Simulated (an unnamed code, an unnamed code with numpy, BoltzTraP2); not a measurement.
# BAs: polar coupling, polarons and model mobilities

Aim: how strongly do carriers in BAs couple to the lattice, and what mobility can be expected? The cell was relaxed beforehand at this level; its volume lies 5.3 % under that of the starting entry.

Main program and level: unnamed code; DFT LDA, scalar-relativistic, plane waves, PAW.

## 1. Starting point

The structure is hexagonal, space group P6_3mc (No. 186). The conventional cell has a = 3.329 Å, b = 3.329 Å, c = 5.514 Å, α = 90.00°, β = 90.00°, γ = 120.00°. B has 4 As at 2.04 to 2.06 Å nearest. As has 4 B at 2.04 to 2.06 Å nearest. Farther neighbours are not listed.

As a file:

```cif
data_structure
_symmetry_space_group_name_H-M 'P 1'
_symmetry_Int_Tables_number 1
_cell_length_a 3.3292
_cell_length_b 3.3292
_cell_length_c 5.5141
_cell_angle_alpha 90.000
_cell_angle_beta 90.000
_cell_angle_gamma 120.000
_cell_volume 52.93
loop_
_atom_site_label
_atom_site_type_symbol
_atom_site_fract_x
_atom_site_fract_y
_atom_site_fract_z
_atom_site_occupancy
B1 B 0.33333 0.66667 0.37454 1
B2 B 0.66667 0.33333 0.87454 1
As3 As 0.33333 0.66667 0.00046 1
As4 As 0.66667 0.33333 0.50046 1
```

## 2. Tight relaxation

The runs that follow take small differences, which need a base closer to rest than an ordinary relaxation gives.

input.yaml reads:

```yaml
crystal:
  lattice:
    - [3.3292185091, 0.0, 0.0]
    - [-1.6646092545, 2.8831878036, 0.0]
    - [0.0, 0.0, 5.514072399]
  atoms:
    - { symbol: B, position: [0.3333333333, 0.6666666667, 0.3745386439] }
    - { symbol: B, position: [0.6666666667, 0.3333333333, 0.8745386439] }
    - { symbol: As, position: [0.3333333333, 0.6666666667, 0.0004603561] }
    - { symbol: As, position: [0.6666666667, 0.3333333333, 0.5004603561] }
kpoints:
  mp_grid: { grid: [9, 9, 6] }
hamiltonian:
  xc: lda
scf:
  occupations: { method: fixed }
output:
  forces: true
  stress: true
  eigenvalues: true
relax:
  adjacent_minimum: "off"
  f_tol: 0.001
  max_steps: 60
  cell: { stress_tol: 0.01 }
```

On the command line:

```sh
$ dft run input.yaml --threads 2 --pin off --max-ram 5120MiB --backend cpu --events-out ev --progress --plain --runs-dir out
```

Numbers of over 12 decimals in the logs are rounded to 6 here.

Log:

```text
Engine: dft, x86_64-unknown-linux-gnu
Pseudopotentials: kind: paw
Pseudopotential: B, paw, valence charge 3, recommended cutoff 420 eV (normal), B.paw
Pseudopotential: As, paw, valence charge 15, recommended cutoff 420 eV (normal), As.paw
Functional definition: SPW92
  exchange = slater_x
  correlation = pw_c
Crystal: 4 atoms, lattice volume = 52.928 Å³
Basis set: ecut = 420 eV, 1051 PW (Γ)
[...]
cell:  # Å, volume = 52.9147 Å³
    - [3.328931, -2.88651205661217e-11, 0]
    - [-1.664465, 2.882939, 0]
    - [0, 0, 5.513613]
  atoms:
    - { symbol: B, position: [0.333333, 0.666667, 0.374536] }
    - { symbol: B, position: [0.666667, 0.333333, 0.874536] }
    - { symbol: As, position: [0.333333, 0.666667, 0.000463125] }
    - { symbol: As, position: [0.666667, 0.333333, 0.500463] }
[key lines of the parts left out:]
SCF converged after 6 iterations
Free energy (F): -9847.026643 eV
Fermi energy:    11.559187 eV
P = ⅓ Tr σ = 0.0021 GPa (0.021 kbar)
```

It took 7.8 s on 2 threads of Intel Xeon 6975P-C (Granite Rapids), shared host; peak memory 0.41 GiB.

Little changed from the start: no atom moved by 0.005 Å and no cell edge by 0.1 %.

Numbers from this step:

```
free energy                         : -9847.0266 eV
pressure                            : 0.002145 GPa
energy per atom                     : -2461.7567 eV
volume per atom                     : 13.23 Å³
VBM k                               : 0, 0, 0
CBM k                               : 0, 0.4444, 0
gap on the ground-state mesh        : 1.090 eV
direct gap on the ground-state mesh : 2.312 eV
```

## 3. Effective masses

The curvature is taken from levels at small steps around each extremum, in 13 directions and at two step lengths.

input.yaml reads:

```yaml
crystal:
  lattice:
    - [3.3289308265, 0.0, 0.0]
    - [-1.6644654132, 2.8829386632, 0.0]
    - [0.0, 0.0, 5.5136134845]
  atoms:
    - { symbol: B, position: [0.3333333333, 0.6666666667, 0.3745358752] }
    - { symbol: B, position: [0.6666666667, 0.3333333333, 0.8745358752] }
    - { symbol: As, position: [0.3333333333, 0.6666666667, 0.0004631248] }
    - { symbol: As, position: [0.6666666667, 0.3333333333, 0.5004631248] }
kpoints:
  mp_grid: { grid: [9, 9, 6] }
hamiltonian:
  xc: lda
scf:
  occupations: { method: gaussian, width: 0.01 }
  n_extra_bands: 10
output:
  eigenvalues: true
  eigenstates:
    kpoints:
      - [0.0, 0.500000012, 0.0]
      - [0.004238526, 0.497880749, 0.0]
      - [0.0, 0.503670684, 0.0]
      - [0.0, 0.500000012, 0.007020151]
      - [0.002997091, 0.501097023, 0.0]
      - [0.002997091, 0.49590591, 0.0]
      - [0.002997091, 0.498501467, 0.004963996]
      - [0.002997091, 0.498501467, -0.004963996]
      [... 151 more points cut here ...]
checkpoint:
  read: start.run
  write: ck
  compress: false
  write_wavefunctions: false
  write_every: 100000
```

Log:

```text
[...]
Crystal: 4 atoms, lattice volume = 52.915 Å³
Basis set: ecut = 420 eV, 1051 PW (Γ)
Bands: 28, of which v1, the nominal top of the filled ones, is band 18 counted from 1 (17 counted from 0)
Symmetry: 12 space group operations
[...]
k-points: 48 of 486 (time reversal used)
[...]
--- Band table (eV; the first three rows and the last of 48) ---
  k-point 0: bands = [... 14 lower, 9.4193, 11.1616, 11.5592, 11.5592, 13.8710, 14.2878, 14.2878, 14.6586, ... 6 higher]
  k-point 1: bands = [... 14 lower, 9.5181, 10.1336, 11.3225, 11.3225, 13.9494, 14.5215, 14.5215, 14.9959, ... 6 higher]
  k-point 2: bands = [... 14 lower, 9.8064, 9.8064, 10.8044, 10.8044, 14.1787, 14.9143, 15.0677, 15.0677, ... 6 higher]
  k-point 47: bands = [... 14 lower, 5.2333, 5.2333, 8.6544, 8.6544, 14.3411, 14.3411, 16.3711, 16.3711, ... 6 higher]
[key lines of the parts left out:]
SCF converged after 2 iterations
Free energy (F): -9847.026643 eV
Fermi energy:    12.104232 eV
```

Elapsed: 5.5 s, on 2 threads; peak memory 0.4 GiB; 11 s of CPU time.

This step gave:

```yaml
gap: 1.051 eV
least_direct_gap_at_the_extrema: 2.312 eV
```

Principal masses from central differences at 0.008 and 0.03 1/Å; none where several bands meet, where no mass tensor could be fitted or where the gap at the point is too small for a parabola. Band extrema:

| band | point | k1 | k2 | k3 | valleys in the zone | degeneracy | E - E_VBM (eV) | direct gap there (eV) | m1 (m_e) | m2 (m_e) | m3 (m_e) | DOS mass of one valley (m_e) | conductivity mass (m_e) | non-parabolicity (1/eV) |
| --- | --- | --- | --- | --- | --- | --- | --- | --- | --- | --- | --- | --- | --- | --- |
| conduction | M | 0 | -0.5 | 0 | 3 | 1 | 1.051 | 3.166 | 0.123 | 1.22 | 1.41 | 0.597 | 0.311 | - |
| conduction | K | 0.3333 | 0.3333 | 0 | 2 | 1 | 1.158 | 5.879 | 0.245 | 0.42 | 0.42 | 0.351 | 0.339 | - |
| valence | Γ | 0 | 0 | 0 | 1 | 2 | 0 | 2.312 | - | - | - | - | - | - |

The refined gap is 1.051 eV, 39 meV under the value on the ground-state mesh, which misses an extremum.

## 4. Deformation potentials

Levels of different cells share no zero. Differences between bands need none; single edges are taken against the potential at the nuclei and a deep semicore band.

This step: DFT LDA, scalar-relativistic, plane waves, PAW (unnamed code with numpy post-processing).

Numbers from this step:

```
conduction volume potential             : -0.885 eV, from the deepest semicore band
valence volume potential                : -1.95 eV, from the deepest semicore band
longitudinal constants                  : 348.2, 348.2, 394.7 GPa, along x, y and z of the run's Cartesian frame, ions relaxed
modulus for uniform scaling (Voigt)     : 147.6 GPa
bulk modulus                            : 147.6 GPa
volume deformation potential of the gap : 1.065 eV, dE_gap/dlnV
pressure coefficient of the gap         : -6.7 meV/GPa
```

Central differences at +-0.005; hydro per unit volume strain; mean over a degenerate set; potential at the nuclei: smooth potential under a Gaussian of 0.2 Å, mean over atoms; neither reference gives absolute potentials. Deformation, by row:

```
strain        band  point  kx (Å⁻¹)  ky (Å⁻¹)  kz (Å⁻¹)  dE/d(strain), from the electrostatic potential at the nuclei (eV)  the same from the deepest semicore band (eV)  lowest branch less the mean (eV)  highest branch less the mean (eV)
 hydro  conduction      M    -0.944     0.545         0                                                               1.14                                        -0.885                                 -                                  -
 hydro  conduction      K    -1.258         0         0                                                              4.153                                         2.129                                 -                                  -
 hydro     valence      Γ         0         0         0                                                              0.074                                         -1.95                                 0                                  0
    xx  conduction      M    -0.944     0.545         0                                                              3.167                                         1.172                                 -                                  -
    xx  conduction      M         0     -1.09         0                                                             -14.49                                        -16.48                                 -                                  -
    xx  conduction      K    -1.258         0         0                                                              5.788                                         3.793                                 -                                  -
    xx     valence      Γ         0         0         0                                                             -0.889                                        -2.885                            -4.649                              4.649
    zz  conduction      M    -0.944     0.545         0                                                              8.852                                         6.765                                 -                                  -
    zz  conduction      K    -1.258         0         0                                                              0.887                                        -1.201                                 -                                  -
    zz     valence      Γ         0         0         0                                                              1.991                                        -0.097                                 0                                  0
```

One per cent more volume, by uniform scaling, moves the gap of 1.05 eV by +11 meV.

## 5. Linear response at Γ

Polar scattering is set by the two dielectric constants and the longitudinal optical modes, which linear response at the zone centre gives.

This step: DFT LDA, scalar-relativistic, plane waves, PAW (unnamed code).

input.yaml, the sections that differ from step 3:

```yaml
scf:
  occupations: { method: fixed }
output:
  eigenvalues: true
phonons:
  method: dfpt
  dielectric: true
  rigid_motions: translations
# crystal, kpoints, hamiltonian: as in step 3
# checkpoint: removed
```

Log:

```text
[...]
Crystal: 4 atoms, lattice volume = 52.915 Å³
Basis set: ecut = 420 eV, 1051 PW (Γ), exchange–correlation on 48×48×80 points (8 copies of the dense FFT grid, shifted against one another)
Bands: 22, of which v1, the nominal top of the filled ones, is band 18 counted from 1 (17 counted from 0)
[... 1 set-up line as in the run before ...]
k-points: 140 of 486 (irreducible under 2 space group operations, time reversal used)
[...]
optical modes at Γ + LO–TO along q̂ = [1.0000, 0.0000, 0.0000]:
      ω (cm⁻¹)  modes    IR ((D/Å)²/amu)
[...]
optical modes at Γ + LO–TO along q̂ = [0.0000, 1.0000, 0.0000]:
      ω (cm⁻¹)  modes    IR ((D/Å)²/amu)
[...]
optical modes at Γ + LO–TO along q̂ = [0.0000, 0.0000, 1.0000]:
      ω (cm⁻¹)  modes    IR ((D/Å)²/amu)
[...]
672.89      2             0.0000
        696.82      1             1.5711
        699.35      2             3.0527
        713.79      1             0.0000
[key lines of the parts left out:]
SCF converged after 8 iterations
Free energy (F): -9847.026644 eV
Fermi energy:    11.559188 eV
```

It took 72 s on 2 threads; peak memory 0.95 GiB.

Numbers from this step:

```
point group : 6mm
```

ε∞:

```
9.31 0.00 0.00
0.00 9.31 0.00
0.00 0.00 9.92
```

ε₀ (ions relaxed, fixed cell):

```
 9.44  0.00  0.00
 0.00  9.44  0.00
 0.00  0.00 10.05
```

Born charge (rows field, columns displacement) (e), principal values of the symmetric part by kind of site:

| atom | atoms with these values | low | middle | high | mean |
| --- | --- | --- | --- | --- | --- |
| B1 | 2 | -0.5672 | -0.5590 | -0.5590 | -0.5617 |
| As3 | 2 | 0.5590 | 0.5590 | 0.5672 | 0.5617 |

In full for B1:

```
-0.5590  0.0000  0.0000
 0.0000 -0.5590  0.0000
 0.0000  0.0000 -0.5672
```

Transverse modes. Infrared lines, with heights relative to the strongest:

```
position (cm⁻¹)  label  IR intensity ((D/A)^2/amu), degenerate modes summed, relative
            133     E2                                                            0.0
            314     B1                                                            0.0
            673     E2                                                            0.0
            692     A1                                                             51
            699     E1                                                            100
            714     B1                                                            0.0
```

No LO-TO term; unit eigenvectors of the mass-weighted matrix. Modes at Γ, with each element's share of the kinetic energy:

```
mode  frequency (cm⁻¹)  symmetry  B %  As %
   1               0.0         -   13    87
   2               0.0         -   13    87
   3               0.0         -   13    87
   4             133.4        E2   11    89
   5             133.4        E2   11    89
   6             314.4        B1    0   100
   7             672.9        E2   89    11
   8             672.9        E2   89    11
   9             692.2        A1   87    13
  10             699.3        E1   87    13
  11             699.3        E1   87    13
  12             713.8        B1  100     0
```

Displacements in mode 5 (133.4 cm⁻¹), the largest set to 1:
```
B1   0.90  0.04  0.00
B2  -0.90 -0.04  0.00
As3 -1.00 -0.05  0.00
As4  1.00  0.05  0.00
```

Displacements in mode 8 (672.9 cm⁻¹), the largest set to 1:
```
B1  -1.00  0.00  0.00
B2   1.00  0.00  0.00
As3 -0.13  0.00  0.00
As4  0.13  0.00  0.00
```

The ions add only 0.13 to the dielectric constant, as the Born charges are small.

## 6. Polaron and mobility models

The masses and dielectric data now enter closed formulas: Feynman's polaron for polar coupling.

This step: DFT LDA, scalar-relativistic, plane waves, PAW (unnamed code with numpy post-processing).

Numbers from this step:

```yaml
electron_hydrogenic_level: 45.6 meV, effective-mass donor or acceptor, conductivity mass and static constant
electron_bohr_radius: 16.4 Å
hole_hydrogenic_level: 58.4 meV, effective-mass donor or acceptor, conductivity mass and static constant
hole_bohr_radius: 12.8 Å
froehlich_estimate_of_the_gap_shift: -2.1 meV, zero-point, weak-coupling estimate
wannier_exciton_binding: 26.3, 25.6 meV, with eps_inf and with eps_static
```

Isotropic Froehlich model, one effective LO mode; binding, v, w, mass and radius near 0 K, while the mobility takes v and w at 300 K. Polarons, by row:

```
 carrier  Froehlich alpha  alpha hw (meV)  Feynman binding energy (meV)     v     w  model mass v²/w² (band masses)  radius (Å)  Hellwarth mobility at 300 K (cm²/Vs)
electron           0.0135            1.17                          1.18  2.95  2.94                               1         191                                 16500
    hole           0.0111           0.967                         0.971  2.95  2.95                               1         254                                 15600
```

Polar modes alone. Table of electron mobility, Hellwarth polaron by temperature:

```csv
temperature (K),"electron mobility, Hellwarth polaron (cm²/Vs)"
100,5.3e6
150,2.7e5
200,64100
300,16500
400,8640
500,5900
700,3790
```

Polar modes alone. The hole mobility, Hellwarth polaron by temperature:

| temperature (K) | hole mobility, Hellwarth polaron (cm²/Vs) |
| --- | --- |
| 100 | 5.0e6 |
| 150 | 2.5e5 |
| 200 | 60600 |
| 300 | 15600 |
| 400 | 8160 |
| 500 | 5570 |
| 700 | 3590 |

Formulas: α = (e²/4πε₀ħ)(1/ε∞ − 1/ε₀)√(m/2ħω) with the density-of-states mass of one valley; Feynman's variational v and w at temperature (Ōsaka), with Hellwarth's mobility on the conductivity mass; acoustic rate ∝ D² kT g(E)/C; Brooks–Herring impurities; elastic rates added at each energy, and the polar term solved with its in-scattering on Rode's ladder of energies E ± ħω; hydrogenic level 13.6 eV · m/ε₀² on the conductivity mass.

The models took:

| Quantity | Value |
| --- | --- |
| masses from | DFT LDA, scalar-relativistic, plane waves, PAW  |
| coupling from | DFT LDA, scalar-relativistic, plane waves, PAW  |
| ε∞ | 9.515  |
| ε static | 9.643  |
| LO energy | 86.99 meV, effective (Hellwarth-Biaggio B) |
| longitudinal modulus | 363.7 GPa |
| potential reference | deepest semicore band  |
| electron DOS mass | 0.597 m_e, one valley and band |
| electron conductivity mass | 0.311 m_e |
| electron valleys or bands | 3  |
| hole DOS mass | 0.406 m_e, one valley and band |
| hole conductivity mass | 0.399 m_e |
| hole valleys or bands | 2  |

## 7. Results

```
electron polaron                   : α = 0.0135, binding 1.18 meV, Hellwarth mobility (polar modes) 16500 cm²/Vs at 300 K
hole polaron                       : α = 0.0111, binding 0.971 meV, Hellwarth mobility (polar modes) 15600 cm²/Vs at 300 K
electron hydrogenic level          : 45.6 meV, effective-mass donor or acceptor, conductivity mass and static constant
electron bohr radius               : 16.4 Å
hole hydrogenic level              : 58.4 meV, effective-mass donor or acceptor, conductivity mass and static constant
hole bohr radius                   : 12.8 Å
Fröhlich estimate of the gap shift : -2.1 meV, zero-point, weak-coupling estimate
Wannier exciton binding            : 26.3, 25.6 meV, with eps_inf and with eps_static
```

What this shows: Both carriers couple weakly to the polar modes (α under 1), and a band picture holds. No relaxation-time mobility is given for the electron: the model takes no shear part into its acoustic potential for this edge. No relaxation-time mobility is given for the hole: the model takes no shear part into its acoustic potential for this edge. The masses differ strongly by direction, which one averaged mobility hides. These are closed-form models on parabolic, isotropic bands, good for trends. They leave out intervalley, optical deformation and piezoelectric scattering, so where polar coupling is weak the mobilities can be several times too high, for holes up to ten times. The order of the valleys is fragile: by their volume potentials in LDA the K valley drops below the M valley at a volume change of about -3.5 %. Semilocal functionals usually give gaps that are too small, and light masses that are too light along with them. Spin–orbit coupling is left out, which can shift and split bands of the heavier elements. Below cubic symmetry pressure strains the axes unequally, so the pressure coefficient is built from the potentials along the axes and differs from −a/B.

[Launcher and loader lines and one remark on files are left out of these logs.]

[Logs are printed without paths, hosts, clocks, repeated set-up lines and the standing remarks that a program may print on its own settings, such as how far it seeks lower states.]

[Hosts, paths, dates, database ids (printed as entryN), source tags and the programs' standing remarks are cut or masked in the printed files.]
